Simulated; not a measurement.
# The vacancy V_O in SiO2 (P3_121) at charge +1, part 2 of 2

One charge state (+1) of a vacancy in SiO2 (P3_121), run in a cell of 72 host atoms with 1 O taken out.

Plane-wave PAW DFT, r2SCAN; relaxation and single points of a defect supercell at fixed charge in a uniform background.

So far: The starting structure; Geometry, r2SCAN.

**2. Geometry, r2SCAN (continued)**

Level of this step: plane-wave PAW DFT, r2SCAN; relaxation of all atoms of a defect supercell at fixed charge in a uniform background; PAW set soft_1.

Step by step:

```csv
step,energy less that of the first step (eV),largest force component (eV/Å)
1,0.0000,4.8329
2,-2.0727,3.1109
3,-3.6483,0.7854
4,-3.7128,0.1224
5,-3.7250,0.0956
6,-3.7306,0.0684
7,-3.7288,0.1643
8,-3.7330,0.0083
```

Relaxation step 7 was tried and not accepted.

The atoms that moved most (Å, from the sites as typed, ahead of the random displacement, the mean shift of all atoms taken out):

```csv
atom,dx,dy,dz,length
O33,0.217,-0.203,-0.254,0.391
O4,-0.126,0.137,0.140,0.233
O31,0.046,-0.146,0.112,0.190
O14,0.082,-0.116,-0.077,0.161
O9,-0.078,0.116,-0.008,0.140
O44,-0.122,0.055,-0.038,0.139
O39,-0.112,-0.016,0.073,0.135
O26,0.021,0.091,-0.085,0.127
```

The largest force component ends at 0.0083 eV/Å, within the tolerance of 0.02 eV/Å. The energy fell by 3.73 eV, counted from the randomly displaced start.

The atoms nearest to the centre after the run:

```csv
atom,distance (Å)
Si29,1.585
Si10,1.664
O33,2.287
O4,2.490
O9,2.520
O34,2.567
O14,2.574
O15,2.689
```

**3. Levels and charges at this geometry**

The relaxed structure is kept and the sampling changed to a 2×2×2 shifted mesh. This run also reports how far each state near the gap is spread, and the spin density at the nuclei.

The sampling is now a 2×2×2 shifted mesh.

Contents of qp1_M1.point/input.yaml:

```yaml
crystal:
  checkpoint: "../qp1_M1.relax.run"
  host: checkpoint
total_charge: 1
basis:
  ecutwfc: 500
  xc_grid: 2
hamiltonian:
  xc: r2scan
  pseudopotentials: { kind: paw, paw: { folder: soft_1 } }
kpoints:
  mp_grid: { grid: [2, 2, 2], shift: [0.5, 0.5, 0.5] }
magnetization:
  spin_polarized: true
  initial_magnetization: 1
  spin_locking: { lock_magnetization: hard }
scf:
  occupations: { method: fermi_dirac, width: 0.01 }
  max_iter: 80
output:
  forces: true
  eigenvalues: true
  charged_corrections:
    epsilon: [2.49, 2.49, 2.52]
    static_epsilon: [4.64, 4.64, 4.86]
    defect_position: [0.293394, 0.427913, 0.558959]
  eigenstates: { localisation: true }
  populations: true
  efg: {}
checkpoint:
  read: "../qp1_M1.relax.run"
  write: "../qp1_M1.point.run"
  compress: false
  write_wavefunctions: false
  write_every: 100000
```

On the command line:

```sh
$ dft run input.yaml --threads 8 --pin off --max-ram 22609MiB --backend cpu --events-out ev --progress --plain --runs-dir out
```

Numbers of over 12 decimals in the logs are rounded to 6 here.

Log:

```text
[...]
crystal.checkpoint: the structure is that of <dir>, a `relax` run, at its step 8: its result, under r2scan at a charge of 1 e; 71 atoms read, 0 with a starting moment; crystal.structure_sha256 for this input is
[...]
Crystal: 71 atoms, lattice volume = 908.797 Å³
Basis set: ecut = 500 eV, 23025 PW (Γ), exchange–correlation on 144×144×160 points (8 copies of the dense FFT grid, shifted against one another)
Bands: 260, of which v1, the nominal top of the filled ones, is band 189 counted from 1 (188 counted from 0)
Symmetry: 1 space group operations
[...]
k-points: 4 of 8 (time reversal used)
[...]
Stability of the state it starts from, as read at its close in the collinear treatment: not read, because the mixer in use, unlike msr1, does not test its closes by its own steps (another_mixer); its run was given moments
Starting moments: Σ|m| = 1 μB on 71 of 71 sites; this step starts from the density that it was given
[...]
SCF iter   5: F=-42153.860084 eV  HF=-42153.860084 eV  |F-HF|=4.53e-9  |Δ(HF+E_count)|=   4.27e-8  Δρ=1.11e-6 (↑1.09e-6 ↓1.11e-6)  dr2=3.93e-8  dr2_τ=3.19e-10  dr2_m=3.25e-10  M=1.000 μB ∫|m|=1.069 μB  ethr=2.65e-11  ⟨swp⟩=7.5  Hψ=8322  notcnv=0
SCF 1 converged in 5 iterations: F = -42153.860084 eV  dr2 = 3.93e-8
[...]
this state was not tested for a lower state beside it, because the mixer in use, unlike msr1, does not test its closes by its own steps (another_mixer; see scf.mixing.algorithm and scf.lower_state_search)
SCF converged after 5 iterations
Magnetization: 1.0000 μB (189.0000 up, 188.0000 down)
Absolute magnetization: 1.0734 μB (∫|ρ↑−ρ↓|, with the PAW one-centre terms)
[...]
Per-site moments (μB) at R_I (Å): [(-5.3688181516103224e-6, 0.664214), (0.000150269, 0.661001), (1.921916258127407e-5, 0.664636), [... 68 left out ...]
Free energy (F): -42153.860084 eV
[...]
Internal energy: -42153.860084 eV  (E = F + TS)
E sigma→0 (E₀):  -42153.860084 eV
Fermi energy:    3.685766 (↑ 5.173402, ↓ 3.371166) eV
[...]
--- Forces (eV/Å), atoms counted from 1 ---
  atom   1  Si    -0.00186783    -0.00460411    -0.00687402
  atom   2  Si    -0.00366824    -0.00486230    -0.00558130
  [... 1 atom left out ...]
  atom   4  O      0.00559978    -0.00175021     0.01198979
  [... 4 atoms left out ...]
  atom   9  O      0.00008824     0.00203218    -0.00451212
  atom  10  Si    -0.00421216    -0.00552541     0.00030421
  [... 3 atoms left out ...]
  atom  14  O     -0.00758335     0.01113829     0.00132412
  atom  15  O     -0.00158758     0.00114100    -0.00514121
  [... 9 atoms left out ...]
  atom  25  O      0.00369286     0.00151662     0.00343426
  [... 1 atom left out ...]
  atom  27  Si    -0.00574474     0.00130111     0.00237379
  [... 1 atom left out ...]
  atom  29  Si     0.00628286    -0.00617472    -0.00259109
  [... 3 atoms left out ...]
  atom  33  O      0.00350448    -0.00023003    -0.00253101
  atom  34  O     -0.00075116     0.00015795    -0.00341063
  [... 37 atoms left out ...]
  max |Σ_I F_I| component: 9.56e-4 eV/Å
--- PAW observables at the nuclei: V_zz in 10²¹ V/m², potentials from the cell's mean, atoms counted from 1 ---
  [... 6 lines on atoms farther from the defect left out ...]
  atom   4  O  V_zz =    +9.566584   η = 0.4446   by run symmetry: allowed
            electrostatic potential = -618.492648 V   contact ρ = 2152.293208 e/Å³   contact ρ_s (e/Å³): all electrons +0.326499, valence +0.423293
  [... 8 lines on atoms farther from the defect left out ...]
  atom   9  O  V_zz =    +9.747863   η = 0.3802   by run symmetry: allowed
[...]
atom  10  Si V_zz =    +5.933653   η = 0.1015   by run symmetry: allowed
[...]
atom  14  O  V_zz =    +9.089491   η = 0.0653   by run symmetry: allowed
[...]
atom  15  O  V_zz =    +9.652464   η = 0.1912   by run symmetry: allowed
[...]
atom  25  O  V_zz =    +8.980927   η = 0.2371   by run symmetry: allowed
[...]
atom  27  Si V_zz =    +2.042906   η = 0.6832   by run symmetry: allowed
[...]
atom  29  Si V_zz =    +6.402551   η = 0.2247   by run symmetry: allowed
[...]
atom  33  O  V_zz =    +9.807789   η = 0.3231   by run symmetry: allowed
[...]
atom  34  O  V_zz =    +9.599328   η = 0.1502   by run symmetry: allowed
[...]
F Makov-Payne    = n/a  (the rows are of the electrons' constant alone; dft place-levels tells what screens the charge)
[...]
--- Band table (eV; the first three rows and the last of 8) ---
[...]
[... further k-points left out ...]
--- Löwdin populations: 71 sites ---
  site symbol       q [e]    m [muB]
     0     Si      2.1935     0.0000
     1     Si      2.1850     0.0011
  [... 1 atom left out ...]
     3      O      6.7540     0.0593
  [... 4 atoms left out ...]
     8      O      6.7622     0.0251
     9     Si      2.4025     0.3361
  [... 3 atoms left out ...]
    13      O      6.7513     0.0599
    14      O      6.7579     0.0454
  [... 9 atoms left out ...]
    24      O      6.7915     0.0008
  [... 1 atom left out ...]
    26     Si      2.1846     0.0021
  [... 1 atom left out ...]
    28     Si      2.3814     0.2800
  [... 3 atoms left out ...]
    32      O      6.7551     0.0463
    33      O      6.7537     0.0326
  [... 37 atoms left out ...]
  spilling = 0.013757 (of n_electrons = 377.000000)
```

Run time: 2.4 min. Hardware: 8 threads of Arm Neoverse V2, shared host; peak memory 9.8 GiB; 16 min of CPU time.

Under r2SCAN at a 2×2×2 shifted mesh the largest force component on this structure is 0.01 eV/Å.

States next to the filling edge at the first k-point, on the run's own zero (eigenstates.tsv). The participation number counts the atoms that a state is spread over, of 71; bands count from 0.

```csv
spin,band,energy (eV),occupation,participation,largest share on,share
down,182,1.790,1.00,28.3,O71,0.08
down,183,1.851,1.00,34.9,O60,0.05
down,184,1.866,1.00,29.1,O7,0.07
down,185,1.914,1.00,32.0,O24,0.08
down,186,1.930,1.00,32.4,O17,0.06
down,187,1.948,1.00,25.8,O61,0.08
down,188,4.790,0.00,5.1,Si10,0.31
down,189,8.888,0.00,8.5,Si10,0.23
down,190,9.510,0.00,52.3,Si10,0.05
down,191,9.974,0.00,41.9,Si29,0.05
down,192,10.085,0.00,43.4,Si29,0.07
up,183,1.847,1.00,35.1,O60,0.05
up,184,1.863,1.00,29.4,O7,0.07
up,185,1.911,1.00,31.0,O24,0.08
up,186,1.926,1.00,31.1,O17,0.07
up,187,1.944,1.00,25.2,O61,0.08
up,188,2.590,1.00,6.8,Si10,0.26
up,189,7.770,0.00,4.9,Si29,0.32
up,190,9.386,0.00,57.6,Si10,0.04
up,191,9.781,0.00,25.1,Si29,0.10
up,192,9.900,0.00,26.9,Si29,0.10
up,193,10.195,0.00,41.2,Si29,0.06
```

Under r2SCAN at the first k-point of a 2×2×2 shifted mesh, the highest filled state is spin up, spread over 7 of 71 atoms, and the lowest empty one, 2.20 eV above it, is spin down, spread over 5 of 71 atoms.

Löwdin populations of the atoms near the centre, and their excess over far atoms of the same element, which can also hold differences between inequivalent host sites (the log counts sites from 0):

```csv
atom,distance from the centre (Å),electrons,excess
Si29,1.59,2.381,0.189
Si10,1.66,2.403,0.210
O33,2.29,6.755,-0.032
O4,2.49,6.754,-0.033
O9,2.52,6.762,-0.025
O34,2.57,6.754,-0.033
O14,2.57,6.751,-0.036
O15,2.69,6.758,-0.029
```

The largest moments in the atoms' spheres: O14 0.05, O4 0.05, O15 0.04, O33 0.04, Si10 0.03, O34 0.03 μB.

Isotropic hyperfine couplings from the contact spin densities (Fermi contact term with core polarisation, no dipolar part), the largest:

```csv
atom,isotope,distance from the centre (Å),contact spin density (e/Å³),A (MHz)
Si10,29Si,1.66,2.56,-337.3
Si29,29Si,1.59,1.95,-257.1
O15,17O,2.69,0.596,-53.5
O9,17O,2.52,0.486,-43.6
O14,17O,2.57,0.471,-42.3
O34,17O,2.57,0.402,-36.1
O33,17O,2.29,0.363,-32.6
O4,17O,2.49,0.326,-29.3
Si37,29Si,4.14,0.0969,-12.8
Si12,29Si,4.22,0.0949,-12.5
```

From the caveats of place-levels on the r2SCAN run of this state at a 2×2×2 shifted mesh, each cut to its opening words:

- charge +1 (1 μB): its displacements don't fall off away from the defect: farther atoms stand 0.039 Å off the host's places
- charge +1 (1 μB): flagged: stability check not made

**4. Results**

* charge: +1
* total moment: 1.00 μB, locked in the input
* energy gained in the first finished relaxation of this state as set up: 3.73 eV, from the randomly displaced start
* largest displacement from the ideal sites: 0.39 Å
* atoms nearest to the centre: Si 1.59, Si 1.66, O 2.29, O 2.49, O 2.52, O 2.57, O 2.57 Å
* highest filled state at the first k-point: spin up, spread over 7 of 71 atoms
* lowest empty state at the first k-point: 2.20 eV above it, spin down, spread over 5 of 71 atoms
* largest contact hyperfine coupling: -337 MHz (29Si, Si10)

In words: At charge +1 the cell relaxes by 3.73 eV from its start (a figure that depends in part on that start) in its first finished relaxation; after the last one (r2SCAN) atoms stand up to 0.39 Å from the ideal sites; at the first k-point the highest filled state is spread over 7 of 71 atoms and the lowest empty one lies 2.20 eV above it. place-levels (r2SCAN) holds charge +1 at 1 μB, and puts (+2/+1) at 2.74 eV (no change of the lowest state) and (+1/0) at 0.80 eV (no change of the lowest state) above the valence top, with a gap of 6.60 eV. The energy fell by 3.733 eV from the randomly displaced start; against the sites as typed, O33 ends farthest off, by 0.39 Å, once the mean shift is taken out. Against a neutral run at the same places, place-levels reads the difference in charge as narrow (0.92 Å where it is widest against the cell, wide from 1.48 Å); the carrier so read can be that of either run. Limits: r2SCAN makes the gap too small and tends to spread out bound carriers.

[Logs are printed without paths, hosts, clocks, repeated set-up lines and the standing remarks that a program may print on its own settings, such as how far it seeks lower states.]

[Hosts, paths, dates, database ids (printed as entryN), source tags and the programs' standing remarks are cut or masked in the printed files.]

[A defect's name tells the site on which it was built; relaxed atoms can leave that site.]

[For some hosts the program warned that the k-mesh of the response run may be too coarse for force constants and the static dielectric constant; such warnings are not shown here.]
